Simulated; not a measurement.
# Optical response of a layer of TiSeS (model structure)

Aim: how much light one layer of TiSeS (model structure) absorbs, and at which energies. The cell was made here by substitution or stacking, whether or not such a phase is known.

Program: an electronic-structure code. Level of theory: DFT, PBE, plane-wave PAW, default files, scalar-relativistic, independent-particle optical response without local fields. Results are calculated unless marked as measured.

Most raw output is cut from this account.

**1. Set-up**

The cell holds 3 atoms: 1 Se, 1 Ti and 1 S. Cell: a = 3.417 Å, b = 3.417 Å, c = 29.722 Å, α = 90.0°, β = 90.0°, γ = 120.0°. The Se of the upper face replaced by S in a single layer of TiSe2. Vacuum lies along c. The height across the vacuum is the one that the program set for its solve, not the one typed.

As a file:

```cif
data_structure
_symmetry_space_group_name_H-M 'P 1'
_symmetry_Int_Tables_number 1
_cell_length_a 3.4167
_cell_length_b 3.4167
_cell_length_c 29.7220
_cell_angle_alpha 90.000
_cell_angle_beta 90.000
_cell_angle_gamma 120.000
_cell_volume 300.48
loop_
_atom_site_label
_atom_site_type_symbol
_atom_site_fract_x
_atom_site_fract_y
_atom_site_fract_z
_atom_site_occupancy
Se1 Se 0.66667 0.33333 0.27090 1
Ti2 Ti 0.33333 0.66667 0.32071 1
S3 S 0.00000 0.00000 0.37052 1
```

**2. Relaxation**

Spectra hang on bond lengths, so the cell is first brought to its minimum.

This step: DFT, PBE, plane-wave PAW, default files, scalar-relativistic, relaxation.

input.yaml

```yaml
crystal:
  lattice:
    - [3.41666, 0.0, 0.0]
    - [-1.70833, 2.95891436, 0.0]
    - [0.0, 0.0, 19.0644416]
  atoms:
    - { symbol: Se, position: [0.66666667, 0.33333333, 0.4223419] }
    - { symbol: Ti, position: [0.33333333, 0.66666667, 0.5] }
    - { symbol: S, position: [0.0, 0.0, 0.5776581] }
  periodic: [true, true, false]
kpoints:
  mp_grid: { grid: [9, 9, 1] }
scf:
  occupations: { method: fermi_dirac, width: 0.05 }
hamiltonian:
  xc: pbe
  pseudopotentials: { kind: paw }
output:
  forces: true
  stress: true
relax:
  f_tol: 0.02
  max_steps: 50
  cell: {}
```

Run with:

```sh
$ dft run input.yaml --threads 4 --pin off --max-ram 8192MiB --backend cpu --events-out ev --progress --plain --runs-dir out
```

It took 12 s on 4 threads of AMD EPYC 7R43, shared host; peak memory 0.63 GiB.

With the open boundary the program solves in a cell lengthened to 29.7 Å along the normal; volumes below are of that cell.

Step by step:

```
step  energy less that of the first step (eV)  largest force component (eV/Å)  volume (Å³)
   1                                   0.0000                          2.0548       300.48
   2                                  -0.1645                          0.3505       308.78
   3                                  -0.1687                          0.1462       311.33
   4                                  -0.1703                          0.0072       310.45
  5*                                  -0.1704                          0.0073       310.45
```

Relaxation steps marked * repeat the geometry before them on a plane-wave basis chosen anew for their cell, so energy and pressure can jump there.

The run keeps the 6 symmetry operations that it works with, so distortions that break them were not tested.

```
cell as run  before  after  change
      a (Å)   3.417  3.473  +1.6 %
      b (Å)   3.417  3.473  +1.6 %
```

The atoms that moved most (Å, along periodic axes as changes of fractional coordinates times the final cell, across vacuum about the mean position):

```
atom     dx     dy      dz  length
 Ti2  0.000  0.000   0.096   0.096
 Se1  0.000  0.000  -0.051   0.051
  S3  0.000  0.000  -0.045   0.045
```

The relaxed structure:

```
Se Ti S
1.0
     3.47290    0.00000    0.00000
    -1.73645    3.00762    0.00000
     0.00000    0.00000   29.72203
Se Ti S
1 1 1
Direct
  0.66667 0.33333 0.26917
  0.33333 0.66667 0.32395
  0.00000 0.00000 0.36901
```

The relaxation ends with a largest force component of 0.0073 eV/Å.

**3. Ground state and bands**

First the ground state: is it a metal or has it a gap?

This step: DFT, PBE, plane-wave PAW, default files, scalar-relativistic, ground state.

input.yaml

```yaml
crystal:
  lattice:
    - [3.472898823, 0.0, 0.0]
    - [-1.7364494115, 3.0076186055, 0.0]
    - [0.0, 0.0, 29.7220332489]
  atoms:
    - { symbol: Se, position: [0.6666666667, 0.3333333333, 0.2691717596] }
    - { symbol: Ti, position: [0.3333333333, 0.6666666667, 0.323954876] }
    - { symbol: S, position: [0.0, 0.0, 0.3690101792] }
  periodic: [true, true, false]
kpoints:
  mp_grid: { grid: [9, 9, 1] }
  band_path:
    path:
      - [0.0, 0.0, 0.0]
      - [0.5, 0.0, 0.0]
      - [0.33333333, 0.33333333, 0.0]
      - [0.0, 0.0, 0.0]
    npoints: 20
scf:
  occupations: { method: fermi_dirac, width: 0.05 }
  n_extra_bands: 7
hamiltonian:
  xc: pbe
  pseudopotentials: { kind: paw }
output:
  forces: true
  stress: true
  populations: true
  write_bands: true
  write_density: true
  write_potential: true
  elf: true
  volumetric_format: npy
```

It took 7.9 s on 4 threads; peak memory 0.75 GiB.

Numbers from this step:

| Item | Value |
| --- | --- |
| free energy | -8874.4695 eV |
| Fermi energy | -5.455 eV |
| electrons | 34 |
| symmetry operations | 6 |
| gap on the path | 0 eV |

There are states at the Fermi level within the smearing, so the occupations stay smeared and the carriers get a Drude term. The cell is left with forces up to 0.01 eV/Å after its relaxation.

Electronic bands along the path, in eV, zero at the Fermi level; # counts the bands kept:

```
  point     #4     #5     #6     #7    #8    #9   #10   #11
      Γ  -2.71  -1.56   0.34   0.34  0.42  0.42  0.99  3.51
halfway  -2.76  -2.63  -1.17  -0.93  0.33  1.42  1.54  2.73
      M  -2.84  -2.74  -1.99  -1.15  0.03  1.37  1.72  3.41
halfway  -3.08  -2.74  -2.23  -2.05  0.67  1.43  1.60  2.86
      K  -3.98  -2.75  -2.45  -2.33  1.07  1.37  1.51  2.84
halfway  -3.10  -2.61  -1.71  -1.16  0.68  1.21  1.70  2.67
      Γ  -2.71  -1.56   0.34   0.34  0.42  0.42  0.99  3.51
```

Valence density in the ca plane at fractional y = 0.000, with atoms of S within 0.2 Å of it. It is the smooth field of the valence electrons, not physical close to the nuclei.

Ten even steps from '0' (0.0 e/Å³) to '9' (1.1 e/Å³), each cell a mean:
```
00000000000000000000138869720000000000000000
00000000000000011111125897410000000000000000
00000000000000122221123443100000000000000000
00000000000001234432221111000000000000000000
00000000000001245433221110000000000000000000
00000000000000123322222221000000000000000000
00000000000000011111124665210000000000000000
00000000000000000000137999620000000000000000
00000000000000000000148728830000000000000000
```
Atoms in or near the plane, at fractional coordinates: S at (0.37, 0.00).

ELF in the ca plane at fractional y = 0.000, with atoms of S within 0.2 Å of it. It is the smooth field of the valence electrons, not physical close to the nuclei.

Ten even steps from '0' (0.00) to '9' (0.90), each cell a mean:
```
00000000000000000111478527998520000000000000
00000000000001233321268999986310000000000000
00000000000124667641125888753100000000000000
00000000000257888852001333210000000000000000
00000000001357888862100111000000000000000000
00000000000146778752013566431000000000000000
00000000000012455531147999975200000000000000
00000000000000011111378768997420000000000000
00000000000000000001478305998521000000000000
```
Atoms in or near the plane, at fractional coordinates: S at (0.37, 0.00).

**4. Spectrum**

With the density converged, the vertical transitions are summed over the zone.

This step: DFT, PBE, plane-wave PAW, default files, scalar-relativistic, independent-particle optical response without local fields.

input.yaml, the sections that differ from step 3:

```yaml
kpoints:
  mp_grid: { grid: [12, 12, 1] }
scf:
  occupations: { method: fermi_dirac, width: 0.1 }
output:
  optics:
    e_range: [0, 10]
    de: 0.05
    sigma: 0.1
    drude_damping: 0.05
    nscf_kmesh: { grid: [21, 21, 1] }
    bands: { spectra_wanted_up_to: 10 }
# crystal, hamiltonian: as in step 3
```

Wall time 83 s (4 threads); peak memory 1.9 GiB; 5.4 min of CPU time.

This step gave:

```
strongest absorbance peak                           : 1.278 eV
peak absorbance                                     : 18.37 %
bands summed                                        : 54
spectra valid up to                                 : 15.90 eV
program's estimate of the k-sum error in Im epsilon : 0.1 %
electrons in the f-sum                              : 17.71
```

The absorbance of the free sheet, E ∥ x or y has structure finer than the step of the table below, so its rows give means over 0.5 eV, whole bins alone (the curve runs from 0.3 to 10 eV). Peaks (eV: height): 1.30: 18.1, 3.85: 16.4, 5.50: 10.9, 7.65: 8.51.

The absorbance of the free sheet, E ∥ x or y by photon energy; means over each step:

```
photon energy (eV)  absorbance of the free sheet, E ∥ x or y (%)
               1.0                                          7.54
               1.5                                          10.0
               2.0                                          3.77
               2.5                                          5.81
               3.0                                          6.03
               3.5                                          8.77
               4.0                                          13.8
               4.5                                          13.0
               5.0                                          9.51
               5.5                                          8.31
               6.0                                          5.62
               6.5                                          3.89
               7.0                                          3.32
               7.5                                          6.54
               8.0                                          6.18
               8.5                                          8.05
               9.0                                          10.9
               9.5                                          11.2
```

The Im polarisability per area, E ∥ x or y has structure finer than the step of the table below, so its rows give means over 0.25 eV, whole bins alone (the curve runs from 0.3 to 10 eV). Peaks (eV: height): 1.250: 27.9, 3.850: 8.07.

The Im polarisability per area, E ∥ x or y by photon energy; means over each step:

photon energy (eV), Im polarisability per area, E ∥ x or y (Å) and a bar:
```
     0.50        5.0 ######
     0.75        7.3 #########
     1.00       10.3 #############
     1.25       23.0 ##############################
     1.50       10.7 ##############
     1.75        4.4 #####
     2.00        2.9 ###
     2.25        3.0 ###
     2.50        4.2 #####
     2.75        3.8 ####
     3.00        3.3 ###
     3.25        3.9 ####
     3.50        4.0 ####
     3.75        6.2 #######
     4.00        6.3 ########
     4.25        5.5 #######
     4.50        5.2 ######
     4.75        4.8 #####
     5.00        3.3 ####
     5.25        2.2 ##
     5.50        3.1 ###
     5.75        2.0 ##
     6.00        1.5 #
     6.25        1.2 #
     6.50        1.1 #
     6.75        0.7 
     7.00        0.8 
     7.25        1.0 
     7.50        1.5 #
     7.75        1.7 #
     8.00        1.2 #
     8.25        1.2 #
     8.50        1.5 #
     8.75        2.2 ##
     9.00        2.1 ##
     9.25        2.1 ##
     9.50        2.1 ##
     9.75        2.1 ##
```

The Re polarisability per area, E ∥ x or y by photon energy:

```
photon energy (eV)  Re polarisability per area, E ∥ x or y (Å)
               0.5                                        1.21
               1.0                                        11.1
               1.5                                       -7.76
               2.0                                      -0.542
               2.5                                        2.34
               3.0                                        1.51
               3.5                                        1.87
               4.0                                      -0.722
               4.5                                       -1.12
               5.0                                       -2.81
               5.5                                       -1.48
               6.0                                       -1.61
               6.5                                      -0.884
               7.0                                     -0.0159
               7.5                                       0.659
               8.0                                      0.0759
               8.5                                       0.843
               9.0                                      0.0937
               9.5                                      -0.109
              10.0                                       0.177
```

**5. Results**

| Property | Result |
| --- | --- |
| gap on the path | 0 eV |
| strongest absorbance peak | 1.28 eV |
| peak absorbance | 18.4 % |

What this shows: At this level (PBE, independent particles) the TiSeS sheet is metallic or nearly so and absorbs 4.1 % of green light at normal incidence. In the base run the highest peak of the absorbance, the carriers’ rise at the lowest energies apart, is 18.4 % of normally incident light, at 1.28 eV (E ∥ x, up to 10 eV). The carriers' damping of 0.05 eV is typed, not computed; it shapes the response at the lowest energies. The run has no spin polarisation; magnetic order or correlation, untested here, could change the spectrum. In the base run the cell is 29.7 Å high, and the in-plane polarisability is (ε − 1) times that height over 4π; a run in another cell uses its own height. The Fermi-Dirac width of 0.1 eV acts as an electron temperature of 1200 K in the carriers' term.

[Logs are printed without paths, hosts, clocks, repeated set-up lines and the standing remarks that a program may print on its own settings, such as how far it seeks lower states.]

[Hosts, paths, dates, database ids (printed as entryN), source tags and the programs' standing remarks are cut or masked in the printed files.]
